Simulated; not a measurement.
# Angle-resolved view of trilayer ABC graphene, part 3 of 3

Aim: the bands that angle-resolved photoemission would see on trilayer ABC graphene, and the vacuum level.

What experiments report for this system:
- Work function, 3 ML region: 4.45 eV (threshold X-PEEM, erfc fit, Schottky corrected; furnace (CCS) grown on 6H-SiC(000-1), 3 ML region; local micron-scale region on SiC; graphene electron-doped by interface charge transfer; Schottky-corrected threshold). “Microscopic correlation between chemical and electronic states in epitaxial graphene on SiC(000-1)”, 2011, arxiv:1104.1359.

DFT, PBEsol, plane-wave PAW, default files, scalar-relativistic.

So far, work function, upper face (eV): step 3 (relaxation) 4.33; step 4 (layer-resolved bands, DOS and potential) 4.33.

**5. Density and potential on the grid**

The density, the localisation function and the potential are written on the grid, to look at the bonding.

Contents of input.yaml:

```yaml
crystal:
  lattice:
    - [2.4560574227, -3.0e-10, 0.0]
    - [-1.2280287111, 2.1270081214, 0.0]
    - [0.0, 0.0, 21.7475750828]
  atoms:
    - { symbol: C, position: [0.0, 0.0, 0.6532088222] }
    - { symbol: C, position: [0.3333333333, 0.6666666667, 0.6531924425] }
    - { symbol: C, position: [0.3333333333, 0.6666666667, 0.500023774] }
    - { symbol: C, position: [0.6666666667, 0.3333333333, 0.499976226] }
    - { symbol: C, position: [0.6666666667, 0.3333333333, 0.3468075575] }
    - { symbol: C, position: [0.0, 0.0, 0.3467911778] }
kpoints:
  mp_grid: { grid: [18, 18, 1] }
scf:
  occupations: { method: fermi_dirac, width: 0.05 }
  n_extra_bands: 8
hamiltonian:
  xc: pbesol
  pseudopotentials: { kind: paw }
output:
  forces: true
  write_density: true
  write_potential: true
  elf: true
  volumetric_format: npy
```

Launch:

```bash
$ dft run input.yaml --threads 2 --pin off --max-ram 4096MiB --backend cpu --events-out ev --progress --plain --runs-dir out
```

Numbers of over 12 decimals in the logs are rounded to 6 here.

What it wrote:

```text
[...]
Crystal: 6 atoms, lattice volume = 113.611 Å³
Basis set: ecut = 420 eV, 2155 PW (Γ), exchange–correlation on 36×36×300 points (8 copies of the dense FFT grid, shifted against one another)
Bands: 20, of which v1, the nominal top of the filled ones, is band 12 counted from 1 (11 counted from 0)
Symmetry: 12 space group operations
[...]
k-points: 37 of 324
[...]
SCF iter   1: F=—  HF=-1480.122043 eV  |F-HF|=—  |Δ(HF+E_count)|=         —  Δρ=2.56e-3  dr2=6.37e-3  ethr=1.77e-3  ⟨swp⟩=6.7  Hψ=4333  notcnv=0  defer=6
[...]
SCF iter   7: F=-1480.125493 eV  HF=-1480.125493 eV  |F-HF|=1.48e-9  |Δ(HF+E_count)|=   3.43e-8  Δρ=6.09e-7  dr2=4.42e-10  ethr=8.48e-11  ⟨swp⟩=8.6  Hψ=4803  notcnv=0
SCF 1 converged in 7 iterations: F = -1480.125493 eV  dr2 = 4.42e-10
[...]
SCF converged after 7 iterations
Free energy (F): -1480.125493 eV
[...]
Internal energy: -1480.124627 eV  (E = F + TS)
E sigma→0 (E₀):  -1480.125060 eV
Entropy (-TS):   -0.000866 eV (-0.144 meV/atom)
Fermi energy:    0.914097 eV
[...]
--- Forces (eV/Å), atoms counted from 1 ---
  atom   1  C      0.00000000    -0.00000000     0.02849409
  atom   2  C     -0.00000000     0.00000000     0.02106339
  atom   3  C      0.00000000    -0.00000000     0.00215093
  atom   4  C     -0.00000000     0.00000000    -0.00215093
  atom   5  C      0.00000000    -0.00000000    -0.02106339
  atom   6  C     -0.00000000     0.00000000    -0.02849409
  max |Σ_I F_I| component: 2.96e-16 eV/Å
--- Band table (eV; the first three rows and the last of 37) ---
  k-point 0: bands = [... 8 lower, -2.0666, -2.0666, -2.0593, -2.0593, 4.4592, 4.7301, 5.5556, 6.6359, ... 4 higher]
  k-point 1: bands = [... 8 lower, -2.3553, -2.2348, -2.2263, -2.2170, 4.5574, 4.8294, 5.6546, 6.7283, ... 4 higher]
  k-point 2: bands = [... 8 lower, -3.1711, -2.6626, -2.6509, -2.6380, 4.8520, 5.1272, 5.9513, 7.0056, ... 4 higher]
  k-point 36: bands = [... 8 lower, -9.7617, 0.5566, 0.5566, 0.9045, 0.9237, 1.2702, 1.2702, 11.2540, ... 4 higher]
```

It took 7 s on 2 threads of AMD EPYC 7R43, shared host; peak memory 0.43 GiB; 13 s of CPU time.

Valence density in the ca plane at fractional y = 0.000, with atoms of C within 0.2 Å of it. It is the smooth field of the valence electrons, not physical close to the nuclei.

Ten even steps from '0' (0.0 e/Å³) to '9' (1.9 e/Å³), each cell a mean:
```
00000000013896200000110000002698310000000000
00000000013685100001222100002586200000000000
00000000002453100002464100001354200000000000
00000000001342100002796200001343100000000000
00000000002443100002585200001344100000000000
00000000002674100001342100001475200000000000
00000000013896200000111000002697300000000000
00000000014896200000000000002798310000000000
```
Columns run along c (16.0 Å, from fractional 0.15 to 0.88 of the cell), rows up along a (2.5 Å). Atoms in or near the plane, at fractional coordinates: C at (0.65, 0.00), C at (0.35, 0.00).

Electrostatic potential energy in the ca plane at fractional y = 0.000, with atoms of C within 0.2 Å of it. With pseudopotentials it is smooth inside the atoms' cores, unlike the true potential.

Ten even steps from '0' (-51 eV) to '9' (5 eV), each cell a mean:
```
99999999996003899999999999998201799999999999
99999999998436999999888999998635899999999999
99999999998778999999778999999877999999999999
99999999998778999998757899999877999999999999
99999999999778999998767999999877999999999999
99999999998657999999888999999756899999999999
99999999997104899999989999998302799999999999
99999999995002799999999999997100699999999999
```
Columns run along c (16.0 Å, from fractional 0.15 to 0.88 of the cell; values clipped at the 3rd and 97th percentile), rows up along a (2.5 Å). Atoms in or near the plane, at fractional coordinates: C at (0.65, 0.00), C at (0.35, 0.00).

ELF in the ca plane at fractional y = 0.000, with atoms of C within 0.2 Å of it. It is the smooth field of the valence electrons, not physical close to the nuclei.

Ten even steps from '0' (0.00) to '9' (0.93), each cell a mean:
```
00000001356435640000110000046534653100000000
00000000257887630012444210036778742000000000
00000000146787520036888630025787631000000000
00000000135665410148999740014565421000000000
00000000135776410047999730024676531000000000
00000000247888620024565410036888742000000000
00000001357656630001121100046656752100000000
00000001366204640000000000046402653100000000
```
Columns run along c (16.0 Å, from fractional 0.15 to 0.88 of the cell), rows up along a (2.5 Å). Atoms in or near the plane, at fractional coordinates: C at (0.65, 0.00), C at (0.35, 0.00).

**6. Maps in the surface zone**

Analysers record intensity over the zone at fixed energy, so the same weights are taken on a square grid of wave vectors.

input.yaml, the sections that differ from step 5:

```yaml
output:
  forces: true
  write_potential: true
  volumetric_format: []
  eigenstates:
    kpoints:
      - [0.2842737, -0.261974, 0.0]
      - [0.3439175, -0.2917959, 0.0]
      - [0.4035614, -0.3216179, 0.0]
      - [0.4632053, -0.3514398, 0.0]
      - [-0.4771509, -0.3812617, 0.0]
      - [-0.417507, -0.4110837, 0.0]
      # [... 163 more points ...]
      - [-0.0596439, 0.0298219, 0.0]
      - [0.0, 0.0, 0.0]
    e_range: [-3.0, 1.5]
    unfold:
      supercell_matrix: [[1, 0, 0], [0, 1, 0], [0, 0, 1]]
      layers:
        axis: 3
        edges: [0.160937, 0.423049, 0.460909, 0.539091, 0.576951, 0.839063]
# crystal, kpoints, scf, hamiltonian: as in step 5
```

What it wrote:

```text
[...]
Crystal: 6 atoms, lattice volume = 113.611 Å³
Basis set: ecut = 420 eV, 2155 PW (Γ), exchange–correlation on 36×36×300 points (8 copies of the dense FFT grid, shifted against one another)
Bands: 20, of which v1, the nominal top of the filled ones, is band 12 counted from 1 (11 counted from 0)
Symmetry: 12 space group operations
[...]
k-points: 37 of 324
[...]
SCF iter   1: F=—  HF=-1480.122043 eV  |F-HF|=—  |Δ(HF+E_count)|=         —  Δρ=2.56e-3  dr2=6.37e-3  ethr=1.77e-3  ⟨swp⟩=6.7  Hψ=4333  notcnv=0  defer=6
[...]
SCF iter   7: F=-1480.125493 eV  HF=-1480.125493 eV  |F-HF|=1.48e-9  |Δ(HF+E_count)|=   3.43e-8  Δρ=6.09e-7  dr2=4.42e-10  ethr=8.48e-11  ⟨swp⟩=8.6  Hψ=4803  notcnv=0
SCF 1 converged in 7 iterations: F = -1480.125493 eV  dr2 = 4.42e-10
[...]
SCF converged after 7 iterations
Free energy (F): -1480.125493 eV
[...]
Internal energy: -1480.124627 eV  (E = F + TS)
E sigma→0 (E₀):  -1480.125060 eV
Entropy (-TS):   -0.000866 eV (-0.144 meV/atom)
Fermi energy:    0.914097 eV
[...]
--- Forces (eV/Å), atoms counted from 1 ---
  atom   1  C      0.00000000    -0.00000000     0.02849409
  atom   2  C     -0.00000000     0.00000000     0.02106339
  atom   3  C      0.00000000    -0.00000000     0.00215093
  atom   4  C     -0.00000000     0.00000000    -0.00215093
  atom   5  C      0.00000000    -0.00000000    -0.02106339
  atom   6  C     -0.00000000     0.00000000    -0.02849409
  max |Σ_I F_I| component: 2.96e-16 eV/Å
--- Band table (eV; the first three rows and the last of 37) ---
  k-point 0: bands = [... 8 lower, -2.0666, -2.0666, -2.0593, -2.0593, 4.4592, 4.7301, 5.5556, 6.6359, ... 4 higher]
  k-point 1: bands = [... 8 lower, -2.3553, -2.2348, -2.2263, -2.2170, 4.5574, 4.8294, 5.6546, 6.7283, ... 4 higher]
  k-point 2: bands = [... 8 lower, -3.1711, -2.6626, -2.6509, -2.6380, 4.8520, 5.1272, 5.9513, 7.0056, ... 4 higher]
  k-point 36: bands = [... 8 lower, -9.7617, 0.5566, 0.5566, 0.9045, 0.9237, 1.2702, 1.2702, 11.2540, ... 4 higher]
```

Run time: 30 s. Hardware: 2 threads; peak memory 0.51 GiB; 59 s of CPU time.

A(k, E = +0.00 eV), top over kx and ky. Zero: Fermi level; centre [0, 0, 0]; axes [1, 0, 0], [0, 1, 0].

Values in eV⁻¹, 12 rows by 16 columns, each cell a mean:
```
0.00 0.00 0.01 0.05 0.08 0.02 0.01 0.00 0.00 0.01 0.02 0.08 0.05 0.01 0.00 0.00
0.00 0.00 0.01 0.12 0.38 0.09 0.02 0.01 0.01 0.02 0.09 0.38 0.12 0.01 0.00 0.00
0.00 0.00 0.01 0.03 0.03 0.01 0.00 0.00 0.00 0.00 0.01 0.03 0.03 0.01 0.00 0.00
0.00 0.00 0.01 0.01 0.00 0.00 0.00 0.00 0.00 0.00 0.00 0.00 0.01 0.01 0.00 0.00
0.01 0.02 0.01 0.00 0.00 0.00 0.00 0.00 0.00 0.00 0.00 0.00 0.00 0.01 0.02 0.01
0.27 0.21 0.01 0.00 0.00 0.00 0.00 0.00 0.00 0.00 0.00 0.00 0.00 0.01 0.21 0.27
0.27 0.21 0.01 0.00 0.00 0.00 0.00 0.00 0.00 0.00 0.00 0.00 0.00 0.01 0.21 0.27
0.01 0.02 0.01 0.00 0.00 0.00 0.00 0.00 0.00 0.00 0.00 0.00 0.00 0.01 0.02 0.01
0.00 0.00 0.01 0.01 0.00 0.00 0.00 0.00 0.00 0.00 0.00 0.00 0.01 0.01 0.00 0.00
0.00 0.00 0.01 0.03 0.03 0.01 0.00 0.00 0.00 0.00 0.01 0.03 0.03 0.01 0.00 0.00
0.00 0.00 0.01 0.12 0.38 0.09 0.02 0.01 0.01 0.02 0.09 0.38 0.12 0.01 0.00 0.00
0.00 0.00 0.01 0.05 0.08 0.02 0.01 0.00 0.00 0.01 0.02 0.08 0.05 0.01 0.00 0.00
```
Columns: kx (Å⁻¹) from -1.83 to 1.83; rows upwards: ky (Å⁻¹) from -1.83 to 1.83.

A(k, E = -0.50 eV), top over kx and ky. Zero: Fermi level; centre [0, 0, 0]; axes [1, 0, 0], [0, 1, 0].

Ten even steps from '_' (0.00 eV⁻¹) to '@' (1.10 eV⁻¹):
```
__________________________________________________
____________::..__________________..::____________
__________..@@%%..______________..%%@@..__________
__________..%%**..______________..**%%..__________
____________..______________________..____________
__________________________________________________
__________________________________________________
__________________________________________________
__________________________________________________
__________________________________________________
__________________________________________________
::**..______________________________________..**::
%%%%::______________________________________::%%%%
::**..______________________________________..**::
__________________________________________________
__________________________________________________
__________________________________________________
__________________________________________________
__________________________________________________
__________________________________________________
____________..______________________..____________
__________..%%**..______________..**%%..__________
__________..@@%%..______________..%%@@..__________
____________::..__________________..::____________
__________________________________________________
```
Columns: kx (Å⁻¹) from -1.83 to 1.83; rows upwards: ky (Å⁻¹) from -1.83 to 1.83.

Levels are drawn here with a half width of 0.2 eV, so heights of A(k,E) don't compare between steps with other widths.

In the map at +0.00 eV the intensity peaks 1.68 Å⁻¹ from the map's centre (the map runs past the first zone), and 1 % of the points pass 30 % of that peak; the grid step of 0.15 Å⁻¹ is coarse against sharp contours.

**7. Other settings**

This step: DFT, PBEsol, plane-wave PAW, default files, scalar-relativistic; changed: scf.occupations.method = "tetrahedron", scf.mixing.preconditioner = "kerker_dos".

Some settings are changed to see whether the read-outs move.

input.yaml, the sections that differ from step 6:

```yaml
scf:
  occupations: { method: tetrahedron }
  n_extra_bands: 8
  mixing: { preconditioner: kerker_dos }
output:
  forces: true
  write_potential: true
  volumetric_format: []
  dos:
    projected: true
    de: 0.05
    e_range: [-30, 12]
    method: { smearing: { sigma: 0.15, scheme: gaussian } }
# crystal, kpoints, hamiltonian: as in step 6
```

What it wrote:

```text
Warning: output.forces, output.stress, relax.cell or npt_langevin: where a Kohn–Sham band that disperses or a degenerate level is filled in part under the method tetrahedron, the forces or the stress that this run publishes need not agree with its energy (scf.occupations.method in the input reference, under Limitations); prefer a smearing scheme for the forces or the stress
[...]
Crystal: 6 atoms, lattice volume = 113.611 Å³
Basis set: ecut = 420 eV, 2155 PW (Γ), exchange–correlation on 36×36×300 points (8 copies of the dense FFT grid, shifted against one another)
Bands: 20, of which v1, the nominal top of the filled ones, is band 12 counted from 1 (11 counted from 0)
Symmetry: 12 space group operations
[...]
k-points: 37 of 324
[...]
SCF iter   1: F=—  HF=-1480.121289 eV  |F-HF|=—  |Δ(HF+E_count)|=         —  Δρ=2.56e-3  dr2=6.39e-3  ethr=1.77e-3  ⟨swp⟩=7.1  Hψ=4250  notcnv=0
[...]
SCF iter  19: F=-1480.124749 eV  HF=-1480.124749 eV  |F-HF|=1.07e-9  |Δ(HF+E_count)|=  1.98e-10  Δρ=5.21e-7  dr2=1.18e-9  ethr=8.19e-12  ⟨swp⟩=5.9  Hψ=4269  notcnv=0
SCF 1 converged in 19 iterations: F = -1480.124749 eV  dr2 = 1.18e-9
[...]
SCF converged after 19 iterations
Stability not checked: this state was not tested for a lower state beside it, because cold or Methfessel-Paxton smearing, or corrected tetrahedra, fill the levels in a way that the test cannot read (fill_not_monotonic; see scf.lower_state_search)
an eigenvalue changed by more than its tolerance at an iteration that met the thresholds in force, so the SCF went on 4 times, its first undamped step at iteration 16: the last check found none over its tolerance
Free energy (F): -1480.124749 eV
[...]
Internal energy: -1480.124749 eV  (E = F + TS)
E sigma→0 (E₀):  -1480.124749 eV
Fermi energy:    0.904451 eV
[...]
--- Forces (eV/Å), atoms counted from 1 ---
  atom   1  C      0.00000000    -0.00000000     0.02832925
  atom   2  C     -0.00000000     0.00000000     0.02110826
  atom   3  C      0.00000000    -0.00000000     0.00216338
  atom   4  C     -0.00000000     0.00000000    -0.00216338
  atom   5  C      0.00000000    -0.00000000    -0.02110826
  atom   6  C     -0.00000000     0.00000000    -0.02832925
  max |Σ_I F_I| component: 3.70e-16 eV/Å
--- Band table (eV; the first three rows and the last of 37) ---
  k-point 0: bands = [... 8 lower, -2.0667, -2.0667, -2.0592, -2.0592, 4.4589, 4.7298, 5.5534, 6.6355, ... 4 higher]
  k-point 1: bands = [... 8 lower, -2.3552, -2.2347, -2.2264, -2.2168, 4.5571, 4.8291, 5.6524, 6.7279, ... 4 higher]
  k-point 2: bands = [... 8 lower, -3.1710, -2.6625, -2.6509, -2.6378, 4.8517, 5.1269, 5.9491, 7.0051, ... 4 higher]
  k-point 36: bands = [... 8 lower, -9.7615, 0.5567, 0.5567, 0.9045, 0.9237, 1.2703, 1.2703, 11.2542, ... 4 higher]
```

The job ended after 7.4 s (2 threads; peak memory 0.42 GiB).

Numbers from this step:

```yaml
free_energy: -1480.1247 eV
fermi_energy: 0.9045 eV
gap_on_the_k_mesh: 0.01923 eV
dos_at_the_fermi_level: 0.0864 states/eV/cell
work_function_upper_face: 4.34 eV
work_function_lower_face: 4.34 eV
```

The DOS has structure finer than the step of the table below, so its rows give means over 1 eV, whole bins alone (the curve runs from -21.5 to 7.53 eV). Peaks (eV: height): total -8.2: 2.88, -7.3: 2.83, -6.7: 3.61, -6.1: 3.04, -5.3: 2.86, -4.7: 3.12, -4.1: 2.28; C 2p -8.2: 2.50, -7.3: 2.61, -6.6: 3.43, -6.1: 2.90, -5.3: 2.79, -4.7: 3.03, -4.1: 2.24; C 2s -19.2: 0.803, -18.1: 0.783, -17.5: 0.761, -16.9: 0.781, -16.0: 0.812, -15.1: 0.773, -14.2: 0.971.

Table of DOS by E, zero at the Fermi level; means over each step; values in states/eV/cell:

```
E (eV)   total     C 2p     C 2s
   -20  0.0844  0.00352   0.0795
   -19   0.890    0.138    0.738
   -18   0.928    0.278    0.635
   -17   0.965    0.366    0.584
   -16   0.922    0.398    0.511
   -15   0.998    0.457    0.529
   -14   0.918    0.415    0.495
   -13   0.959    0.619    0.328
   -12    1.12    0.741    0.371
   -11   0.879    0.606    0.265
   -10    1.11    0.863    0.233
    -9    1.14    0.940    0.195
    -8    1.55     1.36    0.165
    -7    2.47     2.30    0.147
    -6    2.48     2.39   0.0741
    -5    2.05     2.00   0.0448
    -4    1.62     1.60   0.0141
    -3    1.44     1.44  0.00216
    -2    1.02     1.02   1.1e-4
    -1   0.395    0.394   1.8e-5
     0  0.0891   0.0885   1.1e-6
     1   0.514    0.501   1.0e-5
     2    1.21     1.16   6.3e-5
     3   0.790    0.752   9.3e-5
     4    1.03    0.645   7.0e-4
     5    1.25    0.592   4.9e-4
     6    1.45    0.468  0.00115
     7    1.70    0.408   0.0820
```

This run's widths, added to any smearing of the DOS itself: Gaussian 0.35 eV, Lorentzian 0.1 eV plus 0.05 an eV of depth. The intensity by binding energy, zero at the Fermi level; values in % of the maximum within 13 eV:

```csv
binding energy (eV),21.2 eV,40.8 eV,400 eV,1486.7 eV,5414.7 eV
-1,1.03,1.17,1.26,0.997,0.935
0,3.34,3.49,2.36,1.38,1.15
1,16.7,16.6,8.05,2.87,1.68
2,43.8,42.9,19.6,5.83,2.66
3,59.6,58.1,27.1,8.43,4.13
4,69.5,68.2,35.5,14.2,9.32
5,72.8,72.1,42.6,20.9,15.9
6,94.7,94.4,62.1,34.7,28.4
7,82.8,84.2,69.0,46.7,41.5
8,58.8,61.5,70.1,56.5,53.4
9,42.4,46.7,69.8,62.0,60.2
10,33.7,39.8,71.5,66.6,65.5
11,19.2,34.7,80.3,78.7,78.3
12,-,37.8,98.4,98.3,98.3
13,-,32.7,92.3,93.3,93.5
14,-,32.0,123,128,130
15,-,33.9,137,144,146
16,-,31.8,136,143,145
17,-,29.8,139,148,150
18,-,27.3,144,154,157
19,-,21.7,132,142,145
20,-,8.08,49.4,53.5,54.5
21,-,2.98,16.2,17.4,17.7
```

Spectra as before, but with a recipe of its own (widths, and in some runs the light), which changes peak heights and what is resolved: Gaussian 0.35 eV, Lorentzian 0.1 eV plus 0.05 times the binding energy, linear light, analyser at 0°, emission 45° from the normal, Fermi edge at 300 K; some photon energies differ too.

The two runs compared:

| quantity | this run | base run | difference |
| --- | --- | --- | --- |
| work function, upper face (eV) | 4.34 | 4.3305 | 0.00950 |
| work function, lower face (eV) | 4.34 | 4.3305 | 0.00950 |
| DOS at the Fermi level (states/eV/cell) | 0.0864 | 0.0866 | -2.0e-4 |

The work function move by 0.01 eV at most against the base run, so this change doesn't matter for them.

**8. Summary of results**

| Quantity | Value |
| --- | --- |
| work function | 4.33 eV |

In words: The Fermi level of trilayer ABC graphene lies 4.33 eV below the vacuum. At 21.2 eV the valence spectrum has its highest listed peaks within 10.8 eV at 2.3 eV (C 2p), 4.0 eV (C 2p), 4.8 eV (C 2p) and 6.4 eV (C 2p). At 1486.7 eV the valence spectrum has its highest listed peaks within 21.1 eV at 8.1 eV (C 2s), 12.3 eV (C 2s), 15.2 eV (C 2s) and 17.6 eV (C 2s). The shell named is the one with most of the intensity, cross sections included, not always the one with most states there. In the main run, from 1486.7 eV towards hard X-rays the C 2s share grows by 10 points, as its cross section falls more slowly with photon energy than those of the shells it gains on. No difference from the measured values is worked out, since they weren't matched one to one with these outputs. The in-plane lattice is the parent's, not this functional's own. Small or evenly spaced maxima in the DOS and spectra can be ripples of the k-mesh.

[Logs are printed without paths, hosts, clocks, repeated set-up lines and the standing remarks that a program may print on its own settings, such as how far it seeks lower states.]

[Hosts, paths, dates, database ids (printed as entryN), source tags and the programs' standing remarks are cut or masked in the printed files.]

[Maps of the electrostatic potential energy from the program leave out the sawtooth potential of an applied field or a dipole correction, so their vacuum need not be flat; work functions include it.]
